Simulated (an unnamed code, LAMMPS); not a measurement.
# Local environments in amorphous Hg32S32 (64 atoms)

Density of this cell: 7.50 g/cm³. The cell holds 64 atoms: 32 Hg and 32 S. Its edges and angles: a = 11.813 Å, b = 11.813 Å, c = 11.813 Å, α = 90.0°, β = 90.0°, γ = 90.0°. 64 atoms (32 Hg, 32 S) placed at random at 7.5 g/cm³, melted at 2500 K for 10 ps at fixed volume with the Stillinger-Weber II-VI potential (Zhou et al., Phys. Rev. B 88, 085309 (2013)). Quenched from 2500 K to 500 K at 20 K/ps and fixed volume, held 5 ps.

Method: Kohn-Sham DFT, PBE, PAW (set soft_2, large core), plane waves (unnamed code; cutoff 420 eV, Γ point, gaussian smearing of 0.025 eV), at the geometry as built.

The whole cell was solved; only parts of it are printed.

The surroundings of S48, which bears the longest force, nearest first, numbered as they follow in the input and with coordinates relative to it.

```
atom      x      y      z  distance (Å)  bonds     Fx     Fy  Fz (eV/Å)
 S48   0.00   0.00   0.00          0.00      3  -1.29   0.34      -0.23
Hg10  -0.44  -1.66   1.98          2.61      4   0.73   0.16      -0.34
 Hg9   2.52   0.71  -0.10          2.62      4   0.11   0.08       0.35
 Hg6  -2.34   1.17  -0.85          2.74      4   0.56  -0.15       0.12
 S63   0.97  -1.61  -2.49          3.12      4  -0.27   0.26      -0.66
 S37   1.87   1.46   2.39          3.37      2  -0.12   0.74      -0.17
Hg21  -3.03  -1.87  -0.09          3.57      4  -0.58  -0.34      -0.09
Hg24   0.95   2.47  -2.45          3.61      4  -0.03   0.31      -0.46
 S43  -0.16   3.58   1.69          3.96      3   0.39  -0.07       0.11
 S38   0.35  -3.87   0.80          3.97      4  -0.01  -0.45       0.65
 S34   1.56  -1.38   3.46          4.04      3   0.01  -0.35       0.32
 S47   3.91  -1.35  -0.32          4.14      4  -0.52  -0.55       0.08
 S57  -0.94   3.94  -1.22          4.23      4  -0.81  -0.45       0.34
Hg12   2.29  -3.46  -1.19          4.31      5   0.12   0.17      -0.04
 S50  -2.66  -1.97   2.89          4.40      5  -0.32  -0.43       0.68
 S55  -1.31   1.97  -3.79          4.47      3   0.64  -0.13      -0.17
 Hg8   3.47  -2.49   2.01          4.72      4  -0.23   0.38      -0.11
 S33   3.44   3.06  -1.17          4.75      5  -0.76  -0.62       0.27
Hg22  -0.34  -0.22  -4.76          4.78      3  -0.21   0.09      -0.38
 S49  -2.62  -3.61  -1.96          4.87      4   0.15   0.13       0.97
Hg20  -0.53  -3.55  -3.30          4.88      4   0.23   0.46      -0.71
Hg16  -4.31  -0.13   2.60          5.03      4  -0.87   0.31      -0.26
 Hg3   1.93   4.75  -0.06          5.13      4  -0.09   0.20       0.00
 S58  -5.14   0.11  -0.06          5.14      5   0.40   0.81       0.55
Hg17  -2.63   3.47   2.77          5.16      3   0.20   0.16       0.06
 S52  -4.11   1.54  -2.78          5.20      4  -0.48   0.16      -0.25
Hg23   2.72  -1.35  -4.34          5.29      4   0.21   0.39       0.06
```

The column of bonds counts only the pairs Hg-S within 3.15 Å; other neighbours, such as metal atoms beside each other in a compound, aren't counted, and periodic images can show an atom twice.

The surroundings of S58, picked at random, nearest first, numbered as they follow in the input and with coordinates relative to it.

```
atom      x      y      z  distance (Å)  bonds     Fx     Fy  Fz (eV/Å)
 S58   0.00   0.00   0.00          0.00      5   0.40   0.81       0.55
Hg29  -1.13   2.40   0.43          2.69      4   0.26  -0.41       0.18
Hg16   0.83  -0.25   2.66          2.80      4  -0.87   0.31      -0.26
Hg25  -0.55  -1.33  -2.42          2.82      5  -0.39   0.05       0.25
Hg21   2.10  -1.98  -0.04          2.89      4  -0.58  -0.34      -0.09
 Hg6   2.80   1.06  -0.79          3.10      4   0.56  -0.15       0.12
 S47  -2.77  -1.46  -0.27          3.14      4  -0.52  -0.55       0.08
 S52   1.02   1.43  -2.72          3.24      4  -0.48   0.16      -0.25
 S46  -0.23  -3.13   1.10          3.33      3   0.79  -0.23       0.38
 Hg9  -4.16   0.59  -0.04          4.20      4   0.11   0.08       0.35
 S60  -1.43  -1.71   3.63          4.26      4   0.18   0.81       0.62
 S40  -2.06   2.42   2.91          4.31      4  -0.18   0.23       0.43
 S50   2.47  -2.08   2.95          4.37      5  -0.32  -0.43       0.68
Hg32  -1.50   2.82  -3.12          4.47      4  -0.10  -0.18      -0.28
 S33  -3.24   2.95  -1.12          4.52      5  -0.76  -0.62       0.27
 S42  -1.87   0.31  -4.16          4.57      5  -0.12  -0.34      -0.30
 S56  -0.14   4.59  -0.38          4.61      3   0.12  -0.13      -0.71
 Hg8  -3.21  -2.60   2.07          4.62      4  -0.23   0.38      -0.11
 S51   0.68   2.04   4.24          4.76      4   0.58   0.06      -0.01
 S41  -1.63  -3.78  -2.39          4.76      4   0.58  -0.27      -0.04
 Hg2   1.63   4.04  -2.18          4.87      4   0.26   0.16      -0.37
 S49   2.52  -3.72  -1.91          4.89      4   0.15   0.13       0.97
Hg17   2.50   3.36   2.82          5.05      3   0.20   0.16       0.06
 S48   5.14  -0.11   0.06          5.14      3  -1.29   0.34      -0.23
Hg18  -1.42  -5.00  -0.03          5.19      4   0.65   0.12      -0.73
 S64   0.47  -2.30  -4.79          5.33      5   0.61   0.71      -0.24
Hg13   0.74   0.55  -5.27          5.35      4   0.28   0.11       0.12
Hg10   4.69  -1.77   2.03          5.41      4   0.73   0.16      -0.34
Hg15  -2.21   0.55   4.94          5.44      4  -0.29  -0.71      -0.10
 S37  -4.80   1.35   2.45          5.56      2  -0.12   0.74      -0.17
 Hg7   1.36  -4.56   2.92          5.58      4  -0.03   0.56      -0.82
 S55   3.82   1.86  -3.73          5.66      3   0.64  -0.13      -0.17
 Hg5   0.71  -4.49  -3.45          5.71      4  -0.51  -0.62      -0.04
Hg12  -4.39  -3.57  -1.13          5.77      5   0.12   0.17      -0.04
 S57   4.20   3.83  -1.17          5.80      4  -0.81  -0.45       0.34
 S36   1.91   5.42   1.34          5.91      3   0.30  -0.37       0.43
Hg23  -3.96  -1.46  -4.28          6.01      4   0.21   0.39       0.06
 S43   4.98   3.47   1.74          6.31      3   0.39  -0.07       0.11
 S34  -5.12  -1.50   3.52          6.39      3   0.01  -0.35       0.32
Hg30  -2.18   5.04   3.31          6.42      3   0.29   0.02      -0.40
 S63  -5.70  -1.72  -2.43          6.43      4  -0.27   0.26      -0.66
 S54  -3.39  -5.30   1.48          6.46      5  -0.26  -0.60       0.73
```

The column of bonds counts only the pairs Hg-S within 3.15 Å; other neighbours, such as metal atoms beside each other in a compound, aren't counted, and periodic images can show an atom twice.

Length of the force by element:

```
element  coordination  atoms  mean length of the force (eV/Å)  spread  least   most
     Hg           all     32                            0.584   0.223  0.211  0.993
      S           all     32                            0.816    0.24  0.409   1.35
```

The quench rate of 20 K/ps is many orders above laboratory rates, so the cell is likely richer in defects and strain than a real sample. The force components of 0.43 eV/Å r.m.s. hold both thermal displacement and the mismatch between the potential that made the cell and DFT. The network of bonds at the start is that of the classical potential that made the cell, and needn't be the one that DFT or experiment would give. Only the Γ point is sampled, in a cell whose shortest periodic width is 12 Å.

Run time: 17 s on 4 threads of Arm Neoverse V2, shared host (unnamed code, SCF, PBE, HgS, 64 atoms, k-mesh 1×1×1, cutoff 420 eV).

[Logs are printed without paths, hosts, clocks, repeated set-up lines and the standing remarks that a program may print on its own settings, such as how far it seeks lower states.]

[Hosts, paths, dates, database ids (printed as entryN), source tags and the programs' standing remarks are cut or masked in the printed files.]
